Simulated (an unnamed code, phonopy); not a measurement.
## Aluminum: free energy at 300 K against volume, fitted and tested on a withheld row

System: Aluminum, 1 Al in the cell, space group Fm-3m. From the study “Al (Aluminum, Fm-3m): thermal expansion from first principles”.

Method: DFT r2SCAN, scalar-relativistic, plane waves, PAW (unnamed code). C_P at room temperature is 94 % of the classical 3R an atom; C_V is 91 %, and the rest is expansion work. In this metal the study includes the electrons' free energy, which adds a term that grows with temperature, so the heat capacities need not level off at 3R.

The table, with one value held back:

```csv
volume (Å³/atom),free energy at 300 K (meV/atom)
15.905,6.08
16.145,4.61
16.48,?
16.776,9.46
17.077,15.62
```

Choose a law, fit it, and give the withheld free energy at 300 K (volume = 16.48 Å³/atom).

**Law.** Energy against volume follows the Birch–Murnaghan form, which is a polynomial in the Eulerian strain: second order (which fixes B′ at 4), a parabola in t = (V/16.48)^(−2/3) − 1. In symbols, E = c0 + c1 t + c2 t², with free energy at 300 K in meV/atom.

**Fit.** Least squares on 4 rows gives c0 = 5.7238, c1 = -206.426 and c2 = 9217.22.

```csv
volume (Å³/atom),t,computed,fit,computed − fit
15.905,0.023959,6.08,6.069,0.011
16.145,0.013786,4.61,4.630,-0.020
16.776,-0.011798,9.46,9.442,0.018
17.077,-0.023444,15.62,15.629,-0.009
```

The slope vanishes at t = 0.0112, so the minimum lies at V = 16.48 × (1 + t)^(−3/2) = 16.21 Å³/atom. There B = V d²E/dV² = (4/9)(1 + t)² (d²E/dt²) / V = 82.8 GPa.

**Prediction.** At volume = 16.48 Å³/atom, t = 0, so the law predicts 5.724 meV/atom. The computed value is 5.73 meV/atom, within one unit of its last digit of the prediction. The row lies between fitted rows, so this is an interpolation.

Wall times in the study that this comes from, which may hold more runs than are used here (unnamed code, r2SCAN, Al, 1 atom), all on 4 threads of Intel Xeon Platinum 8559C (Emerald Rapids), shared host:

| run | k-mesh | cutoff | q-mesh | wall time |
| --- | --- | --- | --- | --- |
| SCF | 8×8×8 | 500 eV | – | 1.5 s |
| cell relaxation | 18×18×18 | 500 eV | – | 3.9 s |
| cell relaxation | 20×20×20 | 500 eV | – | 2 s |
| DFPT phonons and thermal expansion | 20×20×20 | 580 eV | 4×4×4 | 15 min |

[Logs are printed without paths, hosts, clocks, repeated set-up lines and the standing remarks that a program may print on its own settings, such as how far it seeks lower states.]

[Hosts, paths, dates, database ids (printed as entryN), source tags and the programs' standing remarks are cut or masked in the printed files.]

[A step with changed settings may run another functional than the one named; its input shows which.]
